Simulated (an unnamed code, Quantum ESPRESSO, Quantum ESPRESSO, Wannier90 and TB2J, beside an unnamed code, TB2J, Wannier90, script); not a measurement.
## TB2J couplings of NiHO2 against the force theorem without a model

How far can couplings from a Wannier model of NiHO2 be trusted?

Program: Quantum ESPRESSO, Wannier90 and TB2J, beside the unnamed code. Level of theory: PBEsol with U = 6 eV on Ni, plane waves, collinear spins. Results are calculated unless marked as measured.

This account leaves out most program logs.

In doubt: couplings from runs with rigid moments are approximate, which bears on exchange couplings and what follows from them.

### Step 1. Set-up

The structure is trigonal, space group P3m1 (No. 156). The conventional cell has a = 2.979 Å, b = 2.979 Å, c = 4.579 Å, α = 90.00°, β = 90.00°, γ = 120.00°. Ni has 6 O at 1.99 to 2.00 Å nearest. Nearest to H lie 1 O at 0.98 Å. Nearest to O lie 3 Ni at 1.99 Å. O has 1 H at 0.98 Å and 3 Ni at 2.00 Å nearest. Farther neighbours and most contacts between anions are not listed.

The cell is taken from the Materials Project. The cell comes from a database of computed structures and need not be a phase that has been made.

### Step 2. The magnetic state

Isotropic couplings come from the two spin channels of a collinear state, so this run has no spin–orbit coupling. It also sets the energy scale for the windows.

Starting order: parallel moments.

The input, scf.in:

```
&control
  calculation = 'scf', prefix = 'w', outdir = './tmp', pseudo_dir = './pseudo'
/
&system
  ibrav = 0, nat = 4, ntyp = 3
  ecutwfc = 74
  occupations = 'smearing', smearing = 'fd', degauss = 0.003675
  nbnd = 22
  nspin = 2
  starting_magnetization(1) = 0.167
/
&electrons
  conv_thr = 1e-09, mixing_beta = 0.4, mixing_mode = 'plain', electron_maxstep = 100
/
CELL_PARAMETERS angstrom
 2.97855924 0.00000000 0.00000000
 -1.48927962 2.57950797 0.00000000
 0.00000000 0.00000000 4.57924958
ATOMIC_SPECIES
 Ni 1.0 Ni.upf
 H 1.0 H.upf
 O 1.0 O.upf
ATOMIC_POSITIONS crystal
 Ni 0.33333333 0.66666667 0.00710100
 H 0.66666667 0.33333333 0.44356300
 O 0.00000000 0.00000000 0.79053200
 O 0.66666667 0.33333333 0.22883400
K_POINTS automatic
 7 7 4 0 0 0
HUBBARD ortho-atomic
 U Ni-3d 6.0
```

Run with:

```
> OMP_NUM_THREADS=1 mpirun -n 2 pw.x -nk 2 -in scf.in > scf.out
```

Numbers from this step:

```yaml
fermi_energy: 6.965 eV
magnetization: 1 μB
absolute_magnetization: 1.89 μB
```

Spin moment in the sphere by atom:

```csv
atom,spin moment in the sphere (μB)
Ni1,1.37
H2,0.00
O3,-0.14
O4,-0.01
```

The run ends ferromagnetic, in the typed pattern.

### Step 3. States on the Wannier mesh

This interface needs every point of a uniform mesh, without symmetry, and many empty states for the outer window.

The input, nscf.in:

```
&control
  calculation = 'nscf', prefix = 'w', outdir = './tmp', pseudo_dir = './pseudo', verbosity = 'low'
/
&system
  ibrav = 0, nat = 4, ntyp = 3
  ecutwfc = 74
  occupations = 'smearing', smearing = 'fd', degauss = 0.003675
  nbnd = 28
  nspin = 2
  starting_magnetization(1) = 0.167
  nosym = .true., noinv = .true.
/
&electrons
  conv_thr = 1e-09, mixing_beta = 0.4, mixing_mode = 'plain', electron_maxstep = 100, diago_full_acc = .true.
/
CELL_PARAMETERS angstrom
 2.97855924 0.00000000 0.00000000
 -1.48927962 2.57950797 0.00000000
 0.00000000 0.00000000 4.57924958
ATOMIC_SPECIES
 Ni 1.0 Ni.upf
 H 1.0 H.upf
 O 1.0 O.upf
ATOMIC_POSITIONS crystal
 Ni 0.33333333 0.66666667 0.00710100
 H 0.66666667 0.33333333 0.44356300
 O 0.00000000 0.00000000 0.79053200
 O 0.66666667 0.33333333 0.22883400
K_POINTS crystal
48
 0.0000000000 0.0000000000 0.0000000000 0.02083333
 0.0000000000 0.0000000000 0.3333333333 0.02083333
 0.0000000000 0.0000000000 0.6666666667 0.02083333
 ... (the rest of the uniform mesh)
HUBBARD ortho-atomic
 U Ni-3d 6.0
```

Run with:

```
> OMP_NUM_THREADS=1 mpirun -n 2 pw.x -nk 2 -in nscf.in > nscf.out
```

### Step 4. The interface to Wannier90, spin up

Overlaps and projections are written for Wannier90; the same call with spin_component = 'down' serves the other channel.

The input, pw2wan.in:

```
&inputpp
  outdir = './tmp', prefix = 'w', seedname = 'w_up'
  write_mmn = .true., write_amn = .true., spin_component = 'up'
/
```

Run with:

```
> OMP_NUM_THREADS=1 mpirun -n 2 pw2wannier90.x -in pw2wan.in > pw2wannier90_up.out
```

### Step 5. Wannier90, spin up

The subspace is chosen for smoothness across the zone with the frozen states kept; with no localisation steps the functions are the projections of the trial orbitals on that subspace.

The input, w_up.win:

```
num_wann = 15
num_bands = 24
exclude_bands = 1-4
dis_win_max = 30.04
dis_froz_max = 8.97
dis_num_iter = 100
dis_conv_tol = 1e-7
dis_mix_ratio = 0.8
num_iter = 0
conv_tol = 1e-6
conv_window = 4
num_print_cycles = 50
guiding_centres = true
write_hr = true
write_xyz = true
begin projections
f=0.333333,0.666667,0.007101:s;d
f=0.666667,0.333333,0.443563:s
f=0.000000,0.000000,0.790532:s;p
f=0.666667,0.333333,0.228834:s;p
end projections
begin unit_cell_cart
ang
 2.97855924 0.00000000 0.00000000
 -1.48927962 2.57950797 0.00000000
 0.00000000 0.00000000 4.57924958
end unit_cell_cart
begin atoms_frac
Ni 0.33333333 0.66666667 0.00710100
H 0.66666667 0.33333333 0.44356300
O 0.00000000 0.00000000 0.79053200
O 0.66666667 0.33333333 0.22883400
end atoms_frac
mp_grid = 4 4 3
begin kpoints
 0.0000000000 0.0000000000 0.0000000000
 0.0000000000 0.0000000000 0.3333333333
 0.0000000000 0.0000000000 0.6666666667
 ... (the rest of the uniform mesh)
end kpoints
```

Run with:

```
> OMP_NUM_THREADS=1 mpirun -n 2 wannier90.x w_up > wannier90_up.out
```

Wannier90's subspace iteration was stopped at its cap, which is common practice; the check of the interpolation is the first test of the model.

Read from the output:

```yaml
gauge_invariant_spread: 6.910 Å²
diagonal_spread: 0.005652 Å²
off_diagonal_spread: 3.098 Å²
total_spread: 10.01 Å²
```

Interpolated by postw90 (geninterp) along a path through the zone, the model misses the run's bands near the Fermi energy by 5.3 meV r.m.s. (14 meV at most).

### Step 6. Wannier90, spin down

w_dn.win is the same file as w_up.win; the overlaps are those of the other spin channel.

Run with:

```
> OMP_NUM_THREADS=1 mpirun -n 2 wannier90.x w_dn > wannier90_dn.out
```

Wannier90's subspace iteration was stopped at its cap, which is common practice; the check of the interpolation is the first test of the model.

Numbers from this step:

```
gauge-invariant spread : 6.826 Å²
diagonal spread        : 0.004528 Å²
off-diagonal spread    : 3.086 Å²
total spread           : 9.917 Å²
```

Interpolated by postw90 (geninterp) along a path through the zone, the model misses the run's bands near the Fermi energy by 2.4 meV r.m.s. (8.4 meV at most).

### Step 7. Couplings by TB2J, mesh 9×9×5

TB2J builds Green's functions from the two spin models and rotates the on-site exchange splitting of each magnetic atom.

Run with:

```
> OMP_NUM_THREADS=1 wann2J.py --posfile POSCAR --efermi 6.9651 --kmesh 9 9 5 --elements Ni --prefix_up w_up --prefix_down w_dn --emin -20.9 --nz 60 --rcut 8 --np 1 --output_path TB2J_results > tb2j.out
```

exchange.out, its first lines:

```text
==========================================================================================
Information:
Exchange parameters generated by TB2J 0.9.22
 Input from collinear Wannier90 data.
 Tight binding data from ./.
 Prefix of wannier function files:w_up and w_dn.
Warning: Please check if the noise level of Wannier function Hamiltonian to make sure it is much smaller than the exchange values.

Wannier90 WS interpolation: global ndegen Wigner-Seitz weights (scheme 1).

==========================================================================================
Cell (Angstrom):
2.97855924  0.00000000  0.00000000
-1.48927962  2.57950797  0.00000000
0.00000000  0.00000000  4.57924958

==========================================================================================
Atoms:
(Note: charge and magmoms only count the wannier functions.)
Atom number        x             y             z       w_charge  w_magmom
Ni1            -0.00000001    1.71967199    0.03251725    8.6253    1.3190
H1              1.48927963    0.85983598    2.03118568    0.4914    0.0087
O1              0.00000000    0.00000000    3.62004333    6.9395   -0.3165
O2              1.48927963    0.85983598    1.04788800    6.9792    0.0242
Total                                                    23.0354    1.0354

==========================================================================================
Orbitals used in decomposition:
The name of the orbitals for the decomposition:
Ni1 : ['orb_1', 'orb_2', 'orb_3', 'orb_4', 'orb_5', 'orb_6']

==========================================================================================
Exchange:
    i      j          R        J_iso(meV)          vector          distance(A)
----------------------------------------------------------------------------------------
   Ni1   Ni1   ( -1,  -1,   0)  4.2444   (-1.489, -2.580,  0.000)  2.979
J_iso:  4.2444
Combined J tensor (meV) [J = Jiso*I + DMI_antisymmetric + Jani_symmetric]:
[[4.244 0.    0.   ]
 [0.    4.244 0.   ]
 [0.    0.    4.244]]
----------------------------------------------------------------------------------------
   Ni1   Ni1   (  1,   1,   0)  4.2444   ( 1.489,  2.580,  0.000)  2.979
J_iso:  4.2444
Combined J tensor (meV) [J = Jiso*I + DMI_antisymmetric + Jani_symmetric]:
[[4.244 0.    0.   ]
 [0.    4.244 0.   ]
 [0.    0.    4.244]]
----------------------------------------------------------------------------------------
   Ni1   Ni1   ( -1,   0,   0)  4.2176   (-2.979,  0.000,  0.000)  2.979
J_iso:  4.2176
Combined J tensor (meV) [J = Jiso*I + DMI_antisymmetric + Jani_symmetric]:
[[4.218 0.    0.   ]
 [0.    4.218 0.   ]
 [0.    0.    4.218]]
----------------------------------------------------------------------------------------
   Ni1   Ni1   (  1,   0,   0)  4.2176   ( 2.979,  0.000,  0.000)  2.979
J_iso:  4.2176
Combined J tensor (meV) [J = Jiso*I + DMI_antisymmetric + Jani_symmetric]:
[[4.218 0.    0.   ]
```

### Step 8. The force theorem without a model

The same theorem can be summed over the plane-wave states with the whole exchange field, which needs no model and serves as the reference.

The input, input.yaml:

```yaml
crystal:
  lattice:
    - [2.9785592401, 0.0, 0.0]
    - [-1.4892796201, 2.5795079686, 0.0]
    - [0.0, 0.0, 4.5792495831]
  atoms:
    - { symbol: Ni, position: [0.33333333, 0.66666667, 0.007101], spin: 2.0 }
    - { symbol: H, position: [0.66666667, 0.33333333, 0.443563] }
    - { symbol: O, position: [0.0, 0.0, 0.790532] }
    - { symbol: O, position: [0.66666667, 0.33333333, 0.228834] }
magnetization:
  spin_polarized: true
kpoints:
  mp_grid: { grid: [7, 7, 4] }
scf:
  occupations: { method: fermi_dirac, width: 0.1 }
  max_iter: 120
hamiltonian:
  xc: pbesol
  hubbard: { sites: [{ species: Ni, l: d, u_eff: 6.0 }] }
output:
  eigenstates:
    nscf_kmesh: { grid: [10, 10, 6] }
    top_band: c46
    exchange_couplings: { magnetic: [{ species: Ni }], moments: rigid }
```

Run with:

```
> dft run input.yaml --threads 2 --pin off --max-ram 5120MiB --backend cpu --events-out ev --progress --plain --runs-dir out
```

Elapsed: 21 s, on 2 threads; peak memory 0.45 GiB.

Both sets by shell (meV; means, or a range where the pairs of a shell differ clearly):

```csv
pair,distance (Å),pairs,TB2J,without a model
Ni-Ni,2.979,6,4.23,5.68
Ni-Ni,4.579,2,0.0538,0.0830
Ni-Ni,5.159,6,-0.0567,-0.0831
Ni-Ni,5.463,12,0.119,0.210
Ni-Ni,5.957,6,1.29 to 1.47,1.76
Ni-Ni,6.898,12,-0.0104 to 0.433,-0.0115 to 0.671
Ni-Ni,7.514,12,0.0118,0.0121
```

### Step 9. Results

- J of Ni-Ni at 2.979 Å, TB2J (E = −Σ J e·e, ordered pairs): 4.23 meV
- J of Ni-Ni at 2.979 Å, without a model: 5.68 meV
- r.m.s. difference over the listed pairs: 26 % of the reference

For the strongest shell of the reference, Ni-Ni at 2.979 Å, TB2J gives 4.23 meV and the sum without a model 5.68 meV; over all listed pairs the two differ by 26 % of the reference (r.m.s.). The TB2J set misses by more than a quarter, so it isn't confirmed. TB2J takes the on-site part of the exchange splitting and leaves out spin-dependent hoppings, so its couplings hang on the Wannier functions; known faults of TB2J with misplaced Wannier centres can add to a miss. The reference is free of that choice, but its convergence in the mesh wasn't tested. Potentials (norm-conserving and PAW), meshes and smearings (0.05 and 0.1 eV) differ too, and the largest site moments are 1.37 and 1.35 μB. Both rotate rigid moments at a frozen potential, which can miss size and sign. The typed state was kept; it was not shown to be the lowest, and a real sample may order otherwise.

[Logs and program files are shortened in this print: banners, set-up blocks, solver, clock and traceback lines can be left out without a mark of their own.]

[Logs are printed without paths, hosts, clocks, repeated set-up lines and the standing remarks that a program may print on its own settings, such as how far it seeks lower states.]

[Hosts, paths, dates, database ids (printed as entryN), source tags and the programs' standing remarks are cut or masked in the printed files.]

[Where a cell is said to come from a database of computed structures, the database is the Materials Project.]

[Lattice constants of own cells that a recipe calls measured were typed without a cited source.]

[This study's Quantum ESPRESSO runs used version 7.5.]
